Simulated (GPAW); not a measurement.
# Calculated records

## Near-edge structure at the Mn K edge of MnPbO3 (Pm-3m)

Symmetry: Pm-3m, No. 221, cubic system. Conventional cell: a = 3.915 Å, b = 3.915 Å, c = 3.915 Å, α = 90.00°, β = 90.00°, γ = 90.00°. Nearest to Pb lie 12 O at 2.77 Å. Nearest to Mn lie 6 O at 1.96 Å. Nearest to O lie 2 Mn at 1.96 Å and 4 Pb at 2.77 Å. Farther neighbours and most contacts between anions are not listed.

| Quantity | Value |
| --- | --- |
| method | X-ray absorption from dipole matrix elements to empty bands, plane-wave PAW LDA (and 1 further level or step) |
| program | GPAW 26.7.0 |
| settings of one run | absorber element Mn, edge K, core hole XCH, cutoff 500 eV, 6×6×6 k-mesh, smearing width 0.1 eV, collinear spin, charge keyword -1 e, hole distance 5.536 Å, k mesh spectrum 6×6×6, empty bands 84, core width tabulated 1.16 eV, starting moments 0 0 4 -4 0 0 0 0 0 0 μB |
| cost | 4 runs, 17 min in all on 4 MPI ranks of Arm Neoverse V1, shared host (the runs of this entry) |
| notes | 1 further run of this session is left out of this account as redundant. The unit cell’s mesh shows no gap over 0.35 eV. That is right for a metallic compound; for a small-gap or correlated insulator it would be the fault of the functional or of the assumed magnetic order, and the hole would be screened too well. The holes are only 5.5 Å apart, so the shape is probably not converged with cell size; no larger cell was run here. The structure is a computed Materials Project entry and may be a hypothetical form. |
| absorber and edge | Mn K, atom 3 of the ground-state input (counted from 1) |
| surroundings | 6 O at 1.96 Å (octahedral, site symmetry m-3m) |
| highest intensity below 24 eV | 19.4 eV above the zero, height 2.66 |
| photon energy of the zero (spin-polarised hole, raw) | 6519.7 eV (LDA puts this hole about 15 eV below PBE, itself good to a few eV) |

The Mn K edge of atom 3, with 6 O at 1.96 Å (octahedral, site symmetry m-3m), has its highest intensity of the first 24 eV at 19.4 eV above the zero, near 6539 eV in photon energy (LDA puts this hole about 15 eV below PBE, itself good to a few eV), 2.7 times the mean level of the first 20 eV (Gaussian full width 1.16 eV up to 4 eV, rising linearly to 3.5 eV at 25 eV). The strongest dipole feature below the main edge lies at 3.0 eV (height 0.32); the site has an inversion centre, so it comes from p states mixed with the neighbours' empty states, not from local p–d mixing.

[Hosts, paths, dates, database ids (printed as entryN), source tags and the programs' standing remarks are cut or masked in the printed files.]

[Lists of maxima count a maximum above −3 eV only where it reaches 4 % of the highest in the window and stands out from its surroundings by 2 % of it (1.5 % where it reaches 55 %); shoulders and weaker maxima are passed over, and of the rest the first, up to two pre-edge ones and the few strongest are named.]
